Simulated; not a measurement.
# Sensitivity of the G0W0 gap of Rb2CdSe2O6 (R-3m)

A base run on Rb2CdSe2O6 (R-3m), then changed inputs.

Main program and level: unnamed code; G0W0 on PBE, plane waves, PAW; PAW set soft_1.

Most raw output is cut from this account.

**1. Set-up**

The structure is trigonal, space group R-3m (No. 166). Conventional cell: a = 5.750 Å, b = 5.750 Å, c = 19.669 Å, α = 90.00°, β = 90.00°, γ = 120.00°. Rb has 9 O at 2.94 to 3.09 Å nearest. Nearest to Cd lie 6 O at 2.34 Å. Se has 3 O at 1.72 Å nearest. Nearest to O lie 1 Se at 1.72 Å and 1 Cd at 2.34 Å and 3 Rb at 2.94 to 3.09 Å. Farther neighbours and most contacts between anions are not listed.

Geometry: measured cell, ions relaxed with PBE. The runs that relaxed it are not among those shown.

**2. The base run: 2×2×2 mesh, 426 empty bands, screening to 100 eV, PAW set soft_1 files**

Now the one-shot GW correction: screening in the RPA, then the self-energy of the levels asked for. This step takes PAW set soft_1 files.

input.yaml

```yaml
crystal:
  lattice:
    - [2.87515, 1.6599686265, 6.5561666667]
    - [-2.87515, 1.6599686265, 6.5561666667]
    - [0.0, -3.3199372529, 6.5561666667]
  atoms:
    - { symbol: Rb, position: [0.8022665693, 0.8022665693, 0.8022665693] }
    - { symbol: Rb, position: [0.1977334307, 0.1977334307, 0.1977334307] }
    - { symbol: Cd, position: [0.0, 0.0, 0.0] }
    - { symbol: Se, position: [0.6258540386, 0.6258540386, 0.6258540386] }
    - { symbol: Se, position: [0.3741459614, 0.3741459614, 0.3741459614] }
    - { symbol: O, position: [0.7448088786, 0.27651698, 0.7448088786] }
    - { symbol: O, position: [0.7448088786, 0.7448088786, 0.27651698] }
    - { symbol: O, position: [0.27651698, 0.7448088786, 0.7448088786] }
    - { symbol: O, position: [0.2551911214, 0.72348302, 0.2551911214] }
    - { symbol: O, position: [0.72348302, 0.2551911214, 0.2551911214] }
    - { symbol: O, position: [0.2551911214, 0.2551911214, 0.72348302] }
kpoints:
  mp_grid: { grid: [2, 2, 2] }
hamiltonian:
  xc: pbe
  pseudopotentials: { kind: paw, paw: { folder: soft_1 } }
scf:
  occupations: { method: fixed }
gw:
  n_empty_bands: 426
  ecut_chi: 100
  qp_bands: [v3, c3]
  qp_kpoints: band_edges
  screening: { model: contour_deformation }
```

Started as:

```
$ dft run input.yaml --threads 2 --pin off --max-ram 92160MiB --backend cuda --events-out ev --progress --plain --runs-dir out --devices 1 --max-vram 13GiB
```

Elapsed: 6.4 s, on 1 × NVIDIA H100 80GB HBM3 (shared by 6 runs) with 2 threads of AMD EPYC 7R13 (Zen 3), shared host; peak memory 1.4 GiB; 8.6 s of CPU time.

Numbers from this step:

| Quantity | Value |
| --- | --- |
| bands summed | 479 |
| RPA ε∞ on this mesh (eigenvalues) | 2.679, 3.537, 3.537 |
| plane waves in the screening matrix | 419 |
| q-points in the mesh | 8 |
| G0W0 gap on the mesh | 5.763 eV |
| k of the valence top | 0, 0, -0.5 |
| k of the conduction bottom | 0, 0, 0 |
| starting gap on the mesh | 3.891 eV |
| Z at the valence top | 0.7649 |
| Z at the conduction bottom | 0.8280 |
| least direct G0W0 gap on the computed points | 5.845 eV |

The gap on the mesh goes from 3.89 eV to 5.76 eV, a correction of +1.87 eV. Between the two edge states, bare exchange in place of the xc potential would open the gap by 9.63 eV, and correlation takes back 7.75 eV.

**3. Variant: potentials**

Other atomic data (norm-conserving) test the pseudisation: the cutoff goes from 420 to 1240 eV, with the same valence electrons.

This step: G0W0 on PBE, plane waves, norm-conserving pseudopotentials.

input.yaml, as its differences from that of step 2:

```diff
@@ -21,3 +21,3 @@
   xc: pbe
-  pseudopotentials: { kind: paw, paw: { folder: soft_1 } }
+  pseudopotentials: { kind: nc }
 scf:
```

Elapsed: 24 s, on 1 × NVIDIA H100 80GB HBM3 (shared by 6 runs) with 2 threads; peak memory 2.2 GiB.

The G0W0 gap on the mesh is 5.792 eV.

Against the base:

| setting | base | variant |
| --- | --- | --- |
| files | PAW set soft_1 | norm-conserving |

| quantity | variant | base |
| --- | --- | --- |
| starting gap on the mesh | 3.912 | 3.891 |
| G0W0 gap on the mesh | 5.792 | 5.763 |
| least direct G0W0 gap on the computed points | 5.860 | 5.845 |
| Z at the valence top | 0.764 | 0.765 |
| Z at the conduction bottom | 0.828 | 0.828 |

**4. Variant: potentials**

This step: G0W0 on PBE, plane waves, PAW.

input.yaml, as its differences from that of step 3:

```diff
@@ -21,3 +21,3 @@
   xc: pbe
-  pseudopotentials: { kind: nc }
+  pseudopotentials: { kind: paw, source: dft }
 scf:
```

Elapsed: 16 s, on 1 × NVIDIA H100 80GB HBM3 (shared by 6 runs) with 2 threads; peak memory 2.1 GiB; 18 s of CPU time.

The G0W0 gap on the mesh is 5.765 eV.

Against the base:

| setting | base | variant |
| --- | --- | --- |
| files | PAW set soft_1 | hard PAW |

| quantity | variant | base |
| --- | --- | --- |
| starting gap on the mesh | 3.897 | 3.891 |
| G0W0 gap on the mesh | 5.765 | 5.763 |
| least direct G0W0 gap on the computed points | 5.843 | 5.845 |
| Z at the valence top | 0.765 | 0.765 |
| Z at the conduction bottom | 0.828 | 0.828 |

**5. Variant: frequency model**

A plasmon pole stands in for the full frequency dependence of the screening; this run shows what that costs in accuracy.

This step: G0W0 on PBE, plane waves, PAW; PAW set soft_1.

input.yaml, as its differences from that of step 4:

```diff
@@ -21,3 +21,3 @@
   xc: pbe
-  pseudopotentials: { kind: paw, source: dft }
+  pseudopotentials: { kind: paw, paw: { folder: soft_1 } }
 scf:
@@ -29,2 +29,2 @@
   qp_kpoints: band_edges
-  screening: { model: contour_deformation }
+  screening: { model: godby_needs }
```

The job ended after 17 s (1 × NVIDIA H100 80GB HBM3 (shared by 6 runs) with 2 threads; peak memory 1.4 GiB).

The G0W0 gap on the mesh is 5.803 eV.

Against the base:

| setting | base | variant |
| --- | --- | --- |
| frequency model | contour deformation | plasmon pole |

| quantity | variant | base |
| --- | --- | --- |
| starting gap on the mesh | 3.891 | 3.891 |
| G0W0 gap on the mesh | 5.803 | 5.763 |
| least direct G0W0 gap on the computed points | 5.871 | 5.845 |
| Z at the valence top | 0.785 | 0.765 |
| Z at the conduction bottom | 0.843 | 0.828 |

**6. Summary of results**

```yaml
base: 5.76 eV, 6.4 s
potentials: 5.79 eV, 24 s
potentials: 5.77 eV, 16 s
frequency_model: 5.80 eV, 17 s
```

**Reading.** Potentials: the gap moves by +0.03 eV and the time by a factor of 3.8 (the plane-wave cutoff goes from 420 to 1240 eV). Potentials: the gap moves by +0.002 eV and the time by a factor of 2.5 (the plane-wave cutoff goes from 420 to 930 eV). Frequency model: the gap moves by +0.04 eV and the time by a factor of 2.7. All runs here use a coarse mesh and modest cutoffs; they test settings and are not final values. The 2×2×2 mesh is coarse for this cell (its supercell is 15 Å along the shortest edge). The RPA ε∞ on it, from the PBE start, is 2.68 and 3.54; such meshes misread the long-range screening, most where the gap is narrow. A d shell, filled or nearly so, lies near the gap. One-shot GW converges very slowly in bands there, not always from below, and on a semilocal start the gap tends to come out low; starts rich in exact exchange can overshoot instead. The many-body steps are scalar-relativistic: spin-orbit coupling is not in them.

[Paths, hosts, dates, memory and timing lines, banners, echoed tables and standing remarks are left out of the program output.]

[Logs are printed without paths, hosts, clocks, repeated set-up lines and the standing remarks that a program may print on its own settings, such as how far it seeks lower states.]

[Runs of the session that timed out or met a known fault of the program may be left out.]

[Cells called generated may have been cut or substituted from an entry of the Crystallography Open Database or the Materials Project.]

[Hosts, paths, dates, database ids (printed as entryN), source tags and the programs' standing remarks are cut or masked in the printed files.]
